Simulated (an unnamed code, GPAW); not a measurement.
# Polarisability and absorbance of two-dimensional In2SeS (model structure), part 2 of 2

Wanted: the polarisability per area and the absorbance of a In2SeS (model structure) sheet. The structure is a model built here, which may or may not match a known phase. The cell is first relaxed with the unnamed code.

GPAW 26.7.0; DFT, PBE, plane-wave PAW (GPAW data sets), scalar-relativistic, RPA, optical limit.

So far: The starting structure; Relaxation.

## Step 3: Ground state

First the ground state: is it a metal or has it a gap?

This step: DFT, PBE, plane-wave PAW (GPAW data sets), scalar-relativistic, ground state (GPAW 26.7.0).

The cell differs from the one that the last finished run ended in (c 33.950 → 20.713 Å).

The input, gs.py:

```python
from ase import Atoms
from ase.dft.bandgap import bandgap
from gpaw import GPAW, PW, FermiDirac

atoms = Atoms(['In', 'In', 'Se', 'S'],
              cell=[[4.002840550884, -0.000000002922, 0.000000000000],
                    [-2.001420272911, 3.466561605825, 0.000000000000],
                    [0.000000000000, 0.000000000000, 20.713161880000]],
              scaled_positions=[[0.666666666667, 0.333333333333, 0.572809712300],
                                [0.666666666667, 0.333333333333, 0.436355866900],
                                [1.000000000000, 0.000000000000, 0.372681418000],
                                [1.000000000000, 0.000000000000, 0.627318582000]],
              pbc=[True, True, False])
atoms.calc = GPAW(mode=PW(400), xc='PBE', kpts={'size': (7, 7, 1), 'gamma': True},
                  occupations=FermiDirac(0.05), maxiter=150, txt='gs.txt')
print('energy (eV)', atoms.get_potential_energy())
print('Fermi level (eV)', atoms.calc.get_fermi_level())
print('valence electrons', atoms.calc.get_number_of_electrons())
print('gap (eV)', bandgap(atoms.calc, output=None)[0])
print('direct gap (eV)', bandgap(atoms.calc, direct=True, output=None)[0])
atoms.calc.write('gs.gpw')
```

Started as:

```sh
> OMP_NUM_THREADS=1 python gs.py
```

Numbers of over 12 decimals in the logs are rounded to 6 here.

What it wrote:

```text
__  _  _
 | _ |_)|_||  |
 |__||  | ||/\| - 26.7.0

Versions:
  Python: 3.12.14
  ASE:    3.29.0
  Numpy:  2.5.5
  Scipy:  1.18.1
  Libxc:  7.0.0

Input parameters:
  mode=PW(ecut=400.0),
  kpts=MonkhorstPack(size=(7, 7, 1), gamma=True),
  maxiter=150,
  occupations=Occupations(name='fermi-dirac', width=0.05, fixmagmom=False),
  xc=XC(name='PBE')

Diagonalizing LCAO Hamiltonian
Converting LCAO to pw mode

            S
        In

        In

            Se

Atoms  # Å, Bohr magnetons
|   | symbol |        x |         y |         z |    initial magnetic moments |
| 0 |     In | 2.001420 |  1.155521 | 11.864700 | ( 0.0000,  0.0000,  0.0000) |
| 1 |     In | 2.001420 |  1.155521 |  9.038310 | ( 0.0000,  0.0000,  0.0000) |
| 2 |     Se | 4.002841 | -0.000000 |  7.719411 | ( 0.0000,  0.0000,  0.0000) |
| 3 |      S | 4.002841 | -0.000000 | 12.993751 | ( 0.0000,  0.0000,  0.0000) |

Unit cell  # Å
| periodic |         x |         y |         z |   lengths |     angles |
|      yes |  4.002841 | -0.000000 |  0.000000 |  4.002841 |  90.000000 |
|      yes | -2.001420 |  3.466562 |  0.000000 |  4.002841 |  90.000000 |
|       no |  0.000000 |  0.000000 | 20.713162 | 20.713162 | 120.000000 |

Number of symmetries: 6
Symmetry operations  # r_c * U_cc + t_c -> r_c
|   | kind |            matrix            |
| 0 |  σ   |  1, 1, 0,  0,-1, 0,  0, 0, 1 |
| 1 |  E   |  1, 0, 0,  0, 1, 0,  0, 0, 1 |
| 2 |  C3  |  0, 1, 0, -1,-1, 0,  0, 0, 1 |
| 3 |  σ   |  0,-1, 0, -1, 0, 0,  0, 0, 1 |
| 4 |  σ   | -1, 0, 0,  1, 1, 0,  0, 0, 1 |
| 5 |  C3  | -1,-1, 0,  1, 0, 0,  0, 0, 1 |

BZ-sampling:
  Number of BZ points: 49
  Number of IBZ points: 8

  Monkhorst-Pack size: [7, 7, 1]
  Monkhorst-Pack shift: [0, 0, 0]

K-points  # in reciprocal-cell coordinates
|   |                                coordinates |     weight |
| 0 | (  0.00000000,   0.00000000,   0.00000000) | 0.02040816 |
| 1 | (  0.14285714,   0.00000000,   0.00000000) | 0.12244898 |
| 2 | (  0.28571429,  -0.14285714,   0.00000000) | 0.12244898 |
| 3 | (  0.28571429,   0.00000000,   0.00000000) | 0.12244898 |
| 4 | (  0.42857143,  -0.14285714,   0.00000000) | 0.24489796 |
| 5 | (  0.42857143,   0.00000000,   0.00000000) | 0.12244898 |
| 6 | (  0.42857143,   0.28571429,   0.00000000) | 0.12244898 |
| 7 | (  0.42857143,   0.42857143,   0.00000000) | 0.12244898 |

Plane wave coefficients: 5267
Cutoff: 400.0 eV

Spin-components: 1 (collinear spins)
Bands:           26
Projectors:      22
Spin-degeneracy: 2
Datatype:        complex128

Parallelization:
  kpt:    1
  domain: 1
  band:   1

Density:
  Valence electrons: 38.0
  Components: 1
  Grid points: [20 20 96]
  Charge: 0.0  # |e|

Potential:
  Grid points: [20 20 96]

species:
  In:
    name:    Indium
    id:
    Z:       49.0
    valence: 13
    core:    36
    charge:  0.0  # [|e|]
    compensation charges:
      type: gauss
      rc: 0.36  # [Å]
      lmax: 2
    cutoffs:
      filter: 2.09  # [Å]
      core: 2.48  # [Å]
    projectors
    | kind |    occ | energy [eV] | rcut [Å] |
    |   5s |  2.000 |      -8.203 |    1.185 |
    |   5p |  1.000 |      -2.521 |    1.244 |
    |   4d | 10.000 |     -18.629 |    1.148 |
    |    s |        |      19.008 |    1.185 |
    |    p |        |      24.691 |    1.244 |
    |    d |        |       8.583 |    1.148 |

    Using partial waves for In as LCAO basis

  Se:
    name:    Selenium
    id:
    Z:       34.0
    valence: 6
    core:    28
    charge:  0.0  # [|e|]
    compensation charges:
      type: gauss
      rc: 0.27  # [Å]
      lmax: 2
    cutoffs:
      filter: 1.77  # [Å]
      core: 2.67  # [Å]
    projectors
    | kind |    occ | energy [eV] | rcut [Å] |
    |   4s |  2.000 |     -17.277 |    0.847 |
    |   4p |  4.000 |      -6.512 |    1.005 |
    |    s |        |       9.935 |    0.847 |
    |    p |        |      20.699 |    1.005 |
    |    d |        |       0.000 |    0.847 |

    Using partial waves for Se as LCAO basis

  S:
    name:    Sulfur
    id:
    Z:       16.0
    valence: 6
    core:    10
    charge:  0.0  # [|e|]
    compensation charges:
      type: gauss
      rc: 0.24  # [Å]
      lmax: 2
    cutoffs:
      filter: 1.77  # [Å]
      core: 1.66  # [Å]
    projectors
    | kind |    occ | energy [eV] | rcut [Å] |
    |   3s |  2.000 |     -17.254 |    0.974 |
    |   3p |  4.000 |      -7.008 |    0.979 |
    |    s |        |       9.957 |    0.974 |
    |    p |        |      20.203 |    0.979 |
    |    d |        |       0.000 |    0.900 |

    Using partial waves for S as LCAO basis

Reference energy: -396911.991348  # eV

eigensolver:
  PPCG
  Converge bands: occupied
  niter=2

density mixing:
  MSR1-Mixer
  Pratt-step length: 0.05
  Maximum mixing coefficient: 0.75
  Old densities: 10
  SVD Regularization: 0.005
  Good broyden scale: 1.0
  Trust region scale: 1.0
  Backstep threshold: 4.0
  History deletion threshold: 6.0
  Fourier metric: weight=20.0, sigma=0.015

occupation numbers:
  Fermi-Dirac:
    width: 0.0500  # eV

poisson solver:
  ecut: 3200.0  # eV

xc functional:
  name: PBE with 2 nearest neighbor stencil

convergence criteria:
- Maximum [total energy] change in last 3 cyles: 0.0005 eV / valence electron
- Maximum integral of absolute [dens]ity change: 0.0001 electrons / valence electron
- Maximum integral of absolute [eigenst]ate change: 4e-08 eV^2 / valence electron
maximum number of iterations: 150

SCF iterations
|iter     |      energy | eigst |  dens |
|iter:   1||  -15.503559 | -0.45 |       |
|iter:   2||  -15.360942 | -1.95 | -1.18 |
|iter:   3||  -14.982095 | -1.79 | -1.23 |
|iter:   4||  -14.959833 | -2.57 | -1.62 |
|iter:   5||  -14.975002 | -3.02 | -2.08 |
|iter:   6||  -14.957355c| -3.37 | -2.16 |
|iter:   7||  -14.955573 | -3.90 | -2.55 |
|iter:   8||  -14.955605c| -5.22 | -3.18 |
|iter:   9||  -14.955609c| -6.34 | -3.75 |
|iter:  10||  -14.955609c| -7.06 | -4.24c|
|iter:  11||  -14.955609c| -7.86c| -4.91c|

Converged in 11 steps
Energy contributions relative to reference atoms: (reference = -396911.991348)

Energy contributions:
  Kinetic:          39.911639
  Coulomb:         -38.570229
  Zero:              0.596424
  External:          0.000000
  Xc:              -16.893443
  Entropy:          -0.000000
  Spinorbit:         0.000000
  ----------------------------
  Free energy:     -14.955609
  Extrapolated:    -14.955609

dipole moment: (-9.901065, -26.135898, -0.024666)  # |e|*Ang

Fermi level: -1.430
Eigenvalues  # (at kpt = [0.000, 0.000, 0.000])
| band index |      eig [eV] | occ [0-2] |
|          0 |       -16.133 |     2.000 |
|        ... |               |           |
|         11 |       -14.450 |     2.000 |
|         12 |        -7.437 |     2.000 |
|         13 |        -5.153 |     2.000 |
|         14 |        -3.254 |     2.000 |
|         15 |        -3.254 |     2.000 |
|         16 |        -2.534 |     2.000 |
|         17 |        -2.534 |     2.000 |
|         18 |        -2.315 |     2.000 |
|         19 |        -0.737 |     0.000 |
|         20 |         0.641 |     0.000 |
|         21 |         2.905 |     0.000 |
|         22 |         2.905 |     0.000 |
|         23 |         3.418 |     0.000 |
|         24 |         3.587 |     0.000 |
|         25 |         4.115 |     0.000 |

Gap: 1.498 eV
Transition (v -> c):
  (s=0, k=1, n=18, [0.14, 0.00, 0.00]) -> (s=0, k=0, n=19, [0.00, 0.00, 0.00])
Direct/indirect transitions are different
Direct gap: 1.579 eV
Transition at: (s=0, k=0, n=18, [0.00, 0.00, 0.00])
vacuum-level: 3.900  # V

--- standard output ---
energy (eV) -14.955609
Fermi level (eV) -1.430261
valence electrons 38.0
gap (eV) 1.497538
direct gap (eV) 1.578923
```

This step gave:

| Item | Value |
| --- | --- |
| energy | -14.96 eV |
| Fermi energy | -1.430 eV |
| gap on the k-mesh | 1.498 eV |
| direct gap on the mesh | 1.579 eV |
| electrons | 38 |

There is a gap, 1.50 eV on this mesh (points off the mesh can give less), so no carriers' term is needed.

## Step 4: Bands for the response

The response needs many more empty bands than the density does.

This step: DFT, PBE, plane-wave PAW (GPAW data sets), scalar-relativistic, bands at fixed density (GPAW 26.7.0).

The input, nscf.py:

```python
from ase.dft.bandgap import bandgap
from gpaw import GPAW, FermiDirac

calc = GPAW('gs.gpw').fixed_density(kpts={'size': (18, 18, 1), 'gamma': True}, nbands=73, convergence={'bands': 67},
                                    occupations=FermiDirac(0.001), txt='nscf.txt')
print('gap (eV)', bandgap(calc, output=None)[0])
print('direct gap (eV)', bandgap(calc, direct=True, output=None)[0])
print('top band over the Fermi level (eV)', min(calc.get_eigenvalues(kpt=k)[66] for k in range(len(calc.get_ibz_k_points()))) - calc.get_fermi_level())
calc.write('full.gpw', mode='all')
```

Started as:

```sh
> OMP_NUM_THREADS=1 python nscf.py
```

What it wrote:

```text
Diagonalizing LCAO Hamiltonian
Converting LCAO to pw mode
convergence criteria:
- Maximum integral of absolute [eigenst]ate change: 4e-08 eV^2 / valence electron
maximum number of iterations: 150

SCF iterations
|iter     |      energy | eigst |  dens |
|iter:   1||             | +3.39 |       |
|iter:   2||             | +2.06 |       |
|iter:   3||             | +1.16 |       |
|iter:   4||             | +0.33 |       |
|iter:   5||             | -0.27 |       |
|iter:   6||             | -0.72 |       |
|iter:   7||             | -1.19 |       |
|iter:   8||             | -1.60 |       |
|iter:   9||             | -2.03 |       |
|iter:  10||             | -2.43 |       |
|iter:  11||             | -2.86 |       |
|iter:  12||             | -3.27 |       |
|iter:  13||             | -3.73 |       |
|iter:  14||             | -4.16 |       |
|iter:  15||             | -4.65 |       |
|iter:  16||             | -5.15 |       |
|iter:  17||             | -5.62 |       |
|iter:  18||             | -6.07 |       |
|iter:  19||             | -6.50 |       |
|iter:  20||             | -6.89 |       |
|iter:  21||             | -7.25 |       |
|iter:  22||             | -7.51c|       |
SCF steps: 22
  __  _  _
 | _ |_)|_||  |
 |__||  | ||/\| - 26.7.0

Versions:
  Python: 3.12.14
  ASE:    3.29.0
  Numpy:  2.5.5
  Scipy:  1.18.1
  Libxc:  7.0.0

Input parameters:
  mode=PW(ecut=400.0),
  convergence={'bands': 67},
  gpts=array([20, 20, 96]),
  kpts=MonkhorstPack(size=(18, 18, 1), gamma=True),
  maxiter=150,
  nbands=73,
  occupations=Occupations(name='fermi-dirac', width=0.001, fixmagmom=False),
  parallel={},
  xc=XC(name='PBE')

--- standard output ---
gap (eV) 1.495361
direct gap (eV) 1.578923
top band over the Fermi level (eV) 17.964226
```

This step gave:

```
gap on the k-mesh : 1.495 eV
```

## Step 5: Dielectric function, RPA

Local fields let the induced charge screen the field inside the cell, which as a rule lowers ε, most along directions where the density is uneven.

This step: DFT, PBE, plane-wave PAW (GPAW data sets), scalar-relativistic, RPA, optical limit (GPAW 26.7.0).

The input, df.py:

```python
from gpaw.response.df import DielectricFunction

df = DielectricFunction('full.gpw', frequencies={'type': 'nonlinear', 'domega0': 0.03, 'omega2': 8},
                        ecut=30,
                        eta=0.05,
                        nbands=67,
                        truncation='2D',
                        txt='df.txt')
for direction in ['x', 'z']:
    df.get_polarizability(xc='RPA', direction=direction, filename=f'df_{direction}.csv')
```

Started as:

```sh
> OMP_NUM_THREADS=1 python df.py
```

What it wrote:

```text
Using integrator: PointIntegrator
NonLinearFrequencyDescriptor(from 0.000 to 34.099 eV, 412 points)
Nonperiodic BCs:  [False False  True]
Using integrator: PointIntegrator
NonLinearFrequencyDescriptor(from 0.000 to 34.099 eV, 412 points)
Nonperiodic BCs:  [False False  True]

Calculating chi0 body with:
    Ground state adapter containing:
    Number of spins: 1
    Number of kpoints: 324
    Number of irreducible kpoints: 37
    Number of completely occupied states: 19
    Number of partially occupied states: 19

    Linear response parametrization:
    q_c: [0.0, 0.0, 0.0]
    Number of frequency points: 412
    Planewave cutoff: 30.0
    Number of bands: 67
    Number of planewaves: 109
    Broadening (eta): 0.05

Integrating chi0 body.

Symmetries of q_c:
    Direct symmetries (Uq -> q): 6
    Indirect symmetries (TUq -> q): 6
In total 12 allowed symmetries.

37 groups of equivalent kpoints. 88.580247% reduction.

Integral kind: spectral function

Calculating chi0 optical extensions with:
    Ground state adapter containing:
    Number of spins: 1
    Number of kpoints: 324
    Number of irreducible kpoints: 37
    Number of completely occupied states: 19
    Number of partially occupied states: 19

    Linear response parametrization:
    Number of frequency points: 412
    Planewave cutoff: 30.0
    Number of bands: 67
    Number of planewaves: 109
    Broadening (eta): 0.05
Integrating chi0 head and wings.

Symmetries of q_c:
    Direct symmetries (Uq -> q): 6
    Indirect symmetries (TUq -> q): 6
In total 12 allowed symmetries.

37 groups of equivalent kpoints. 88.580247% reduction.

Integral kind: spectral function wings
```

This step gave:

```
static polarisability along x : 3.953 Å
```

The absorbance of the free sheet, E ∥ x has structure finer than the step of the table below, so its rows give means over 0.5 eV, whole bins alone (the curve runs from 0 to 17.9 eV). Peaks (eV: height): 3.94: 17.3, 4.38: 19.9, 6.18: 15.7, 6.82: 16.9.

Sum at mesh points, not converged in k; values under the direct gap are tails of Lorentzian lines. Absorbance of the free sheet, E ∥ x against photon energy; means over each step:

| photon energy (eV) | absorbance of the free sheet, E ∥ x (%) |
| --- | --- |
| 0.5 | 0.00450 |
| 1.0 | 0.0209 |
| 1.5 | 0.124 |
| 2.0 | 1.08 |
| 2.5 | 1.86 |
| 3.0 | 5.31 |
| 3.5 | 11.1 |
| 4.0 | 15.6 |
| 4.5 | 18.6 |
| 5.0 | 13.0 |
| 5.5 | 11.5 |
| 6.0 | 13.0 |
| 6.5 | 13.7 |
| 7.0 | 12.4 |
| 7.5 | 9.52 |
| 8.0 | 8.35 |
| 8.5 | 6.68 |
| 9.0 | 6.16 |
| 9.5 | 6.60 |
| 10.0 | 7.42 |
| 10.5 | 5.49 |
| 11.0 | 5.16 |
| 11.5 | 4.51 |
| 12.0 | 3.33 |
| 12.5 | 2.94 |
| 13.0 | 2.71 |
| 13.5 | 2.71 |
| 14.0 | 2.51 |
| 14.5 | 2.90 |
| 15.0 | 2.90 |
| 15.5 | 3.19 |
| 16.0 | 3.12 |
| 16.5 | 3.21 |
| 17.0 | 2.96 |
| 17.5 | 3.10 |

The Im polarisability per area has structure finer than the step of the table below, so its rows give means over 0.5 eV, whole bins alone (the curve runs from 0 to 17.9 eV). Peaks (eV: height): E ∥ x 3.76: 7.50, 3.94: 8.49, 4.38: 9.07, 6.18: 4.77, 6.82: 4.75; E ∥ z 11.18: 0.911, 11.79: 0.990, 13.08: 1.41.

Sum at mesh points, not converged in k; values under the direct gap are tails of Lorentzian lines. Table of Im polarisability per area by photon energy; means over each step:

| photon energy (eV) | E ∥ x (Å) | E ∥ z (Å) |
| --- | --- | --- |
| 0.5 | 0.0129 | 2.9e-4 |
| 1.0 | 0.0317 | 7.2e-4 |
| 1.5 | 0.122 | 0.00577 |
| 2.0 | 0.847 | 0.0153 |
| 2.5 | 1.18 | 0.0204 |
| 3.0 | 2.94 | 0.0228 |
| 3.5 | 5.68 | 0.0280 |
| 4.0 | 7.38 | 0.0293 |
| 4.5 | 8.14 | 0.106 |
| 5.0 | 4.76 | 0.0687 |
| 5.5 | 3.75 | 0.0529 |
| 6.0 | 3.95 | 0.155 |
| 6.5 | 3.87 | 0.118 |
| 7.0 | 3.26 | 0.0732 |
| 7.5 | 2.22 | 0.0881 |
| 8.0 | 1.80 | 0.150 |
| 8.5 | 1.34 | 0.190 |
| 9.0 | 1.15 | 0.304 |
| 9.5 | 1.17 | 0.357 |
| 10.0 | 1.26 | 0.265 |
| 10.5 | 0.871 | 0.366 |
| 11.0 | 0.780 | 0.713 |
| 11.5 | 0.648 | 0.725 |
| 12.0 | 0.452 | 0.832 |
| 12.5 | 0.382 | 0.823 |
| 13.0 | 0.336 | 1.27 |
| 13.5 | 0.325 | 1.30 |
| 14.0 | 0.289 | 1.17 |
| 14.5 | 0.323 | 0.791 |
| 15.0 | 0.313 | 0.627 |
| 15.5 | 0.334 | 0.565 |
| 16.0 | 0.316 | 0.425 |
| 16.5 | 0.316 | 0.480 |
| 17.0 | 0.282 | 0.458 |
| 17.5 | 0.288 | 0.351 |

## Step 6: Outcome

```
static polarisability along x : 3.95 Å
```

At this level (PBE, RPA) the In2SeS sheet has a static in-plane polarisability of 3.95 Å and absorbs 1.1 % of green light at normal incidence. On the mesh the gap is 1.50 eV and the least direct gap 1.58 eV, so on this mesh the band edges lie at different points. Excitons and phonon-assisted transitions are missing; PBE gaps are as a rule too small, which pulls the onset down and the polarisability up. Spin-orbit coupling is left out although heavy atoms are present. The curves end at 18 eV, about where the summed bands run out. GPAW gives the polarisability directly, with the Coulomb interaction cut off across the sheet. The sum runs over mesh points 0.10 Å⁻¹ apart with no interpolation, so peaks are partly noise of the mesh and static values carry its error.

[Machine, clock and banner lines and Python warnings are left out of the logs.]

[Logs are printed without paths, hosts, clocks, repeated set-up lines and the standing remarks that a program may print on its own settings, such as how far it seeks lower states.]

[Hosts, paths, dates, database ids (printed as entryN), source tags and the programs' standing remarks are cut or masked in the printed files.]
